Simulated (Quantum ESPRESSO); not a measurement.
## Bands by layer and vacuum level of monolayer T-PbI2

Wanted: the bands by layer, the work function or ionisation potential, and valence spectra of monolayer T-PbI2.

Main program and level: Quantum ESPRESSO 7.5; DFT, PBEsol, plane waves, ultrasoft GBRV pseudopotentials, scalar-relativistic, in the first sound run; inputs show where later runs differ.

Report form: the programs' logs are mostly left out.

**1. The structure**

Symmetry: P-3m1, No. 164, trigonal system. Conventional cell: a = 4.555 Å, b = 4.555 Å, c = 6.977 Å, α = 90.00°, β = 90.00°, γ = 120.00°. Nearest to Pb lie 6 I at 3.21 Å. Nearest to I lie 3 Pb at 3.21 Å. Farther neighbours and most contacts between anions are not listed.

**2. The crystal that the slab is cut from**

The crystal itself, as given and without relaxation, is the reference for what the surface changes.

The input, scf.in:

```
&control
  calculation = 'scf'
  prefix = 'pes'
  outdir = './tmp'
  pseudo_dir = './pp'
  tprnfor = .true.
  tstress = .true.
/
&system
  ibrav = 0
  nat = 3
  ntyp = 2
  ecutwfc = 40.0
  ecutrho = 200.0
  occupations = 'smearing'
  nbnd = 18
  smearing = 'fd'
  degauss = 0.00147
/
&electrons
  conv_thr = 1.8e-08
  mixing_beta = 0.5
  electron_maxstep = 120
/
ATOMIC_SPECIES
Pb 207.2000 pb_pbesol_v1.uspp.F.UPF
I 126.9045 i_pbesol_v1.uspp.F.UPF
CELL_PARAMETERS angstrom
 4.555000000 0.000000000 0.000000000
 -2.277500000 3.944745714 0.000000000
 0.000000000 0.000000000 6.977000000
ATOMIC_POSITIONS crystal
Pb 0.000000000 0.000000000 0.000000000
I 0.666666667 0.333333333 0.735000000
I 0.333333333 0.666666667 0.265000000
K_POINTS automatic
6 6 4 0 0 0
```

The run is started by

```console
$ OMP_NUM_THREADS=1 mpirun -n 4 pw.x -nk 4 -in scf.in > scf.out
```

Run time: 13 s. Hardware: 4 MPI ranks of Arm Neoverse N1, shared host.

Numbers from this step:

| Item | Value |
| --- | --- |
| free energy | -4003.8956 eV |
| Fermi energy | 5.064 eV |
| pressure | 0.031 GPa |
| gap on the k-mesh | 2.119 eV |

At this level the gap is 2.12 eV on the k-mesh of the self-consistent run, which can miss the band edges.

**3. Relaxation**

System of this step: PbI2. The cell holds 3 atoms: 2 I and 1 Pb. Cell: a = 4.555 Å, b = 4.555 Å, c = 18.698 Å, α = 90.0°, β = 90.0°, γ = 120.0°. It derives from PbI2. How the cell was made: sheets cut from a layered crystal; 1 sheet. Regions: L1, 1 atom (1 I); L2, 1 atom (1 Pb); L3, 1 atom (1 I). Vacuum lies along c.

Levels and vacuum steps follow bond lengths, so the atoms are relaxed first. A dispersion term is on.

The input, relax.in:

```
&control
  calculation = 'relax'
  prefix = 'pes'
  outdir = './tmp'
  pseudo_dir = './pp'
  tprnfor = .true.
  nstep = 45
  forc_conv_thr = 0.00117
/
&system
  ibrav = 0
  nat = 3
  ntyp = 2
  ecutwfc = 40.0
  ecutrho = 200.0
  occupations = 'smearing'
  nbnd = 22
  smearing = 'fd'
  degauss = 0.00147
  vdw_corr = 'dft-d3'
  dftd3_version = 4
/
&electrons
  conv_thr = 1.8e-08
  mixing_beta = 0.3
  electron_maxstep = 120
  mixing_mode = 'local-TF'
/
&ions
/
ATOMIC_SPECIES
I 126.9045 i_pbesol_v1.uspp.F.UPF
Pb 207.2000 pb_pbesol_v1.uspp.F.UPF
CELL_PARAMETERS angstrom
 4.555000000 0.000000000 0.000000000
 -2.277500000 3.944745714 0.000000000
 0.000000000 0.000000000 18.697810000
ATOMIC_POSITIONS crystal
I 0.333333333 0.666666667 0.598883506
Pb 0.000000000 0.000000000 0.500000000
I 0.666666667 0.333333333 0.401116494
K_POINTS automatic
6 6 1 0 0 0
```

The run is started by

```console
$ OMP_NUM_THREADS=1 mpirun -n 4 pw.x -nk 4 -in relax.in > relax.out
```

The job ended after 1.8 min (4 MPI ranks).

The steps of the relaxation:

```
step  energy less that of the first step (eV)  largest force (eV/Å)
   1                                   0.0000                0.0437
   2                                  -0.0001                0.0405
   3                                  -0.0002                0.0369
   4                                  -0.0003                0.0316
   5                                  -0.0004                0.0237
```

Final coordinates:

```
CELL_PARAMETERS angstrom
4.55500 0.00000 0.00000
-2.27750 3.94474 0.00000
0.00000 0.00000 18.69781
ATOMIC_POSITIONS crystal
I 0.33333 0.66667 0.59858
Pb 0.00000 0.00000 0.50000
I 0.66667 0.33333 0.40142
```

This step gave:

* free energy: -4004.4432 eV
* Fermi energy: -1.701 eV
* gap on the k-mesh: 2.449 eV

First to last step the energy falls by 0.000 eV; the largest move, 0.006 Å, is that of I3 and 1 other atom alike.

**4. Self-consistent run**

The self-consistent run comes first.

The input, scf.in:

```
&control
  calculation = 'scf'
  prefix = 'pes'
  outdir = './tmp'
  pseudo_dir = './pp'
  tprnfor = .true.
/
&system
  ibrav = 0
  nat = 3
  ntyp = 2
  ecutwfc = 40.0
  ecutrho = 200.0
  occupations = 'smearing'
  nbnd = 23
  smearing = 'fd'
  degauss = 0.00147
/
&electrons
  conv_thr = 1.8e-08
  mixing_beta = 0.3
  electron_maxstep = 120
  mixing_mode = 'local-TF'
/
ATOMIC_SPECIES
I 126.9045 i_pbesol_v1.uspp.F.UPF
Pb 207.2000 pb_pbesol_v1.uspp.F.UPF
CELL_PARAMETERS angstrom
 4.554999710 0.000000000 0.000000000
 -2.277499860 3.944743630 0.000000000
 0.000000000 0.000000000 18.697809220
ATOMIC_POSITIONS crystal
I 0.333333330 0.666666670 0.598584380
Pb 0.000000000 0.000000000 0.500000000
I 0.666666670 0.333333330 0.401415620
K_POINTS automatic
6 6 1 0 0 0
```

The run is started by

```console
$ OMP_NUM_THREADS=1 mpirun -n 4 pw.x -nk 4 -in scf.in > scf.out
```

The job ended after 40 s (4 MPI ranks; 2.6 min of CPU time).

This step gave:

```
free energy  : -4003.8569 eV
Fermi energy : -1.575 eV
```

**5. Planar potential and vacuum level**

pp.x writes the bare plus Hartree potential and average.x takes its planar mean, whose flat part in the vacuum is the vacuum level.

The input, pp.in:

```
&inputpp
  prefix = 'pes'
  outdir = './tmp'
  filplot = 'v.dat'
  plot_num = 11
/
```

The input, average.in:

```
1
v.dat
1.0
400
3
3.779
```

The run is started by

```console
$ OMP_NUM_THREADS=1 pp.x -in pp.in > pp.out
$ OMP_NUM_THREADS=1 average.x < average.in > average.out
```

Elapsed: 3.4 s, on 1 MPI rank.

Numbers from this step:

| Quantity | Value |
| --- | --- |
| ionisation potential, upper face | 6.340 eV |
| upper vacuum level less the lowest empty level (Kohn–Sham affinity) | 3.917 eV |
| ionisation potential, lower face | 6.340 eV |
| gap on the path | 2.423 eV |

From the valence-band maximum. Planar mean, electrostatic potential against z:

```
z (Å)  planar mean, electrostatic potential (eV)
  0.0                                       6.34
  0.5                                       6.34
  1.0                                       6.34
  1.5                                       6.34
  2.0                                       6.34
  2.5                                       6.34
  3.0                                       6.34
  3.5                                       6.34
  4.0                                       6.34
  4.5                                       6.33
  5.0                                       6.31
  5.5                                       6.23
  6.0                                       5.83
  6.5                                       4.06
  7.0                                      -2.75
  7.5                                      -7.99
  8.0                                      -4.26
  8.5                                     -0.707
  9.0                                      -5.23
  9.5                                      -6.59
 10.0                                      -2.14
 10.5                                      -1.88
 11.0                                      -7.43
 11.5                                      -5.71
 12.0                                       2.01
 12.5                                       5.42
 13.0                                       6.13
 13.5                                       6.29
 14.0                                       6.33
 14.5                                       6.34
 15.0                                       6.34
 15.5                                       6.34
 16.0                                       6.34
 16.5                                       6.34
 17.0                                       6.34
 17.5                                       6.34
 18.0                                       6.34
 18.5                                       6.34
```

**6. Bands by layer**

The bands are solved at chosen points on the fixed potential, and their plane-wave coefficients give each state's share by layer.

The input, bands.in:

```
&control
  calculation = 'bands'
  prefix = 'pes'
  outdir = './tmp'
  pseudo_dir = './pp'
  verbosity = 'high'
/
&system
  ibrav = 0
  nat = 3
  ntyp = 2
  ecutwfc = 40.0
  ecutrho = 200.0
  occupations = 'smearing'
  nbnd = 23
  smearing = 'fd'
  degauss = 0.00147
/
&electrons
  conv_thr = 1.8e-08
  mixing_beta = 0.3
  electron_maxstep = 120
  mixing_mode = 'local-TF'
  diago_full_acc = .true.
/
ATOMIC_SPECIES
I 126.9045 i_pbesol_v1.uspp.F.UPF
Pb 207.2000 pb_pbesol_v1.uspp.F.UPF
CELL_PARAMETERS angstrom
 4.554999710 0.000000000 0.000000000
 -2.277499860 3.944743630 0.000000000
 0.000000000 0.000000000 18.697809220
ATOMIC_POSITIONS crystal
I 0.333333330 0.666666670 0.598584380
Pb 0.000000000 0.000000000 0.500000000
I 0.666666670 0.333333330 0.401415620
K_POINTS crystal
48
 0.33333333 0.33333333 0.00000000 1
 0.31666667 0.31666667 0.00000000 1
 0.30000000 0.30000000 0.00000000 1
 0.28333333 0.28333333 0.00000000 1
 0.26666667 0.26666667 0.00000000 1
 0.25000000 0.25000000 0.00000000 1
 ! [... 40 more points ...]
 0.36666667 0.26666667 0.00000000 1
 0.35000000 0.30000000 0.00000000 1
```

The run is started by

```console
$ OMP_NUM_THREADS=1 mpirun -n 4 pw.x -nk 4 -in bands.in > bands.out
```

The job ended after 2.7 min (4 MPI ranks).

A(k,E), total over k along the path and E. Zero: valence-band maximum.

Ten even steps from '0' (0.0 eV⁻¹) to '9' (7.8 eV⁻¹), each cell a mean:
```
222210000000000000012222222222
344344322100000023332211223443
000012343334543420011111121000
000000001220001222110000000000
000000000002220000000000000000
000000000000000000000000000000
000000000000000000000000000000
000000000000000000000000000000
000000000000000000000000000000
222221222222222222221000012222
222222334457975433334566543322
212223322564335664210000001112
001221133100000121244444432000
333234410000000001210000012343
332210000000000000012222222223
000000000000000000000000000000
000000000000000000000000000000
000000000000000000000000000000
000000000000000000000000000000
000000000000000000000000000000
000000000000000000000000000000
000000000122222100000000000000
```
Columns: k along the path (Å⁻¹) from 0 to 2.18; rows upwards: E (eV) from -6.61 to 4.70.

A(k,E), top over k along the path and E. Zero: valence-band maximum.

Values in eV⁻¹, 12 rows by 16 columns, each cell a mean:
```
0.61 0.59 0.46 0.30 0.14 0.02 0.02 0.02 0.05 0.30 0.41 0.44 0.44 0.43 0.57 0.60
0.04 0.08 0.19 0.34 0.46 0.37 0.30 0.29 0.47 0.27 0.23 0.23 0.21 0.23 0.08 0.03
0.01 0.01 0.01 0.01 0.02 0.15 0.24 0.20 0.06 0.02 0.01 0.01 0.01 0.01 0.01 0.01
0.01 0.01 0.01 0.01 0.01 0.01 0.01 0.01 0.01 0.01 0.01 0.01 0.01 0.01 0.01 0.01
0.06 0.07 0.10 0.19 0.25 0.09 0.04 0.05 0.15 0.09 0.03 0.02 0.02 0.02 0.04 0.06
0.79 0.72 0.63 0.69 0.83 1.12 1.72 1.32 0.81 0.89 0.92 0.97 1.03 0.93 0.82 0.77
0.31 0.55 0.69 0.61 0.87 0.89 0.51 0.71 1.10 0.84 0.69 0.67 0.65 0.47 0.35 0.32
0.88 0.75 0.59 0.54 0.08 0.02 0.01 0.02 0.04 0.28 0.30 0.25 0.13 0.34 0.81 0.85
0.03 0.03 0.02 0.01 0.01 0.01 0.01 0.01 0.01 0.01 0.02 0.13 0.28 0.23 0.06 0.03
0.01 0.01 0.00 0.00 0.00 0.00 0.00 0.00 0.00 0.00 0.00 0.01 0.01 0.01 0.01 0.01
0.00 0.00 0.00 0.00 0.00 0.00 0.00 0.00 0.00 0.00 0.00 0.00 0.00 0.00 0.00 0.00
0.00 0.00 0.00 0.00 0.02 0.10 0.12 0.12 0.05 0.01 0.00 0.00 0.00 0.00 0.00 0.00
```
Columns: k along the path (Å⁻¹) from 0 to 2.18; rows upwards: E (eV) from -6.61 to 4.70.

A(k,E), middle over k along the path and E. Zero: valence-band maximum.

Ten even steps from '_' (0.00 eV⁻¹) to '@' (1.79 eV⁻¹), each cell a mean:
```
..........____________________________..::------::::........
**####**++++------::__________..--++**++==--------==++####**
______..::--==++==++##%%@@%%##**--____............::..______
________________......________..::::....____________________
______________________......________________________________
____________________________________________________________
____________________________________________________________
____________________________________________________________
____________________________________________________________
........................................____________........
____________________..::::::....______....::::::::......____
____________..__..::::......::::::::..______________________
______________::::______________..__..::::::::::--::..______
..::::::::--::____________________....______________::::::..
::::....________________________________..................::
____________________________________________________________
____________________________________________________________
____________________________________________________________
____________________________________________________________
____________________________________________________________
____________________________________________________________
__________________::==========::..__________________________
```
Columns: k along the path (Å⁻¹) from 0 to 2.18; rows upwards: E (eV) from -6.61 to 4.70.

Peaks of A(k,E) at the labelled points: for each region the eleven nearest the zero at most, each over 6 % of that point's highest, and the highest may be left out; weight and spread sum the levels within three half widths or 0.3 eV, so near peaks share levels. Peaks of the spectral function, the first 40 of 62 rows:

```
point  weight on  E (eV)  A (1/eV)  weight near the peak  rms spread of levels (eV)
    K      total   -2.53     12.91                     3                      0.126
    K      total   -2.27     6.614                     3                      0.126
    K      total   -0.93     12.56                     2                          0
    K      total   -0.11     6.423                     1                          0
    K      total    4.01     12.71                     2                          0
    K      total    4.61     6.307                     1                          0
    K        top   -2.53     3.513                 0.896                       0.13
    K        top   -2.27     2.309                 0.896                       0.13
    K        top   -0.93     4.356                 0.694                          0
    K        top   -0.11     2.406                 0.375                          0
    K        top    4.01     2.538                 0.399                          0
    K        top    4.61     1.645                 0.262                          0
    K     middle   -2.53     2.627                  0.45                      0.074
    K     middle   -2.27     0.327                  0.45                      0.074
    K     middle   -0.93     0.943                  0.15                          0
    K     middle   -0.11     0.798                 0.124                          0
    K     middle    4.01     4.961                 0.783                          0
    K     middle    4.61     0.578                 0.087                          0
    Γ      total   -6.57     6.166                     1                          0
    Γ      total   -1.07     7.068                     3                       0.11
    Γ      total   -0.83     13.48                     5                      0.185
    Γ      total   -0.57     13.39                     5                      0.174
    Γ      total   -0.39     7.096                     3                      0.094
    Γ      total    2.45     6.369                     1                          0
    Γ      total    3.47     12.76                     2                          0
    Γ        top   -6.57     0.805                  0.13                          0
    Γ        top   -1.07     2.196                 1.013                      0.107
    Γ        top   -0.83     4.763                 1.791                      0.181
    Γ        top   -0.57     5.128                  1.73                      0.163
    Γ        top   -0.39     1.879                 1.023                      0.085
    Γ        top    2.45      1.45                 0.228                          0
    Γ        top    3.47     1.692                 0.265                          0
    Γ     middle   -6.57     3.011                 0.489                          0
    Γ     middle   -1.07     0.606                 0.248                      0.111
    Γ     middle   -0.83      1.08                 0.327                      0.174
    Γ     middle   -0.57     0.616                 0.435                      0.205
    Γ     middle   -0.37     1.245                 0.273                       0.09
    Γ     middle    2.45     0.756                 0.117                          0
    Γ     middle    3.47     5.727                 0.899                          0
    M      total   -2.95     6.389                     1                          0
```

States with weight above 0.08 nearest the zero at K of the zone, within the window kept, -6.9 to 4.6 eV (levels that the program groups as degenerate share a row):

```
E (eV)  weight, total  weight, top  weight, middle
 -2.52           2.00         0.54            0.41
 -2.26           1.00         0.35            0.04
 -0.92           2.00         0.69            0.15
 -0.11           1.00         0.38            0.12
  4.02           2.00         0.40            0.78
  4.62           1.00         0.26            0.09
```

States with weight above 0.08 nearest the zero at Γ of the zone, within the window kept, -6.9 to 4.6 eV (levels that the program groups as degenerate share a row):

```
E (eV)  weight, total  weight, top  weight, middle
 -6.58           1.00         0.13            0.49
 -1.06           1.00         0.31            0.09
 -0.83           2.00         0.71            0.16
 -0.57           2.00         0.78            0.08
 -0.38           1.00         0.24            0.19
  2.45           1.00         0.23            0.12
  3.47           2.00         0.27            0.90
```

States with weight above 0.08 nearest the zero at M of the zone, within the window kept, -6.9 to 4.6 eV (levels that the program groups as degenerate share a row):

```
E (eV)  weight, total  weight, top  weight, middle
 -2.94           1.00         0.29            0.16
 -1.81           1.00         0.29            0.16
 -1.75           1.00         0.30            0.15
 -0.87           1.00         0.35            0.08
 -0.69           1.00         0.41            0.02
 -0.58           1.00         0.31            0.16
  3.27           1.00         0.23            0.18
  4.17           1.00         0.18            0.46
  4.35           1.00         0.26            0.23
```

(Part 1 of 2 ends here.)

[Logs are printed without paths, hosts, clocks, repeated set-up lines and the standing remarks that a program may print on its own settings, such as how far it seeks lower states.]

[Hosts, paths, dates, database ids (printed as entryN), source tags and the programs' standing remarks are cut or masked in the printed files.]

[Maps of the electrostatic potential energy from the unnamed code leave out the sawtooth potential of an applied field or a dipole correction, so their vacuum need not be flat; work functions include it.]
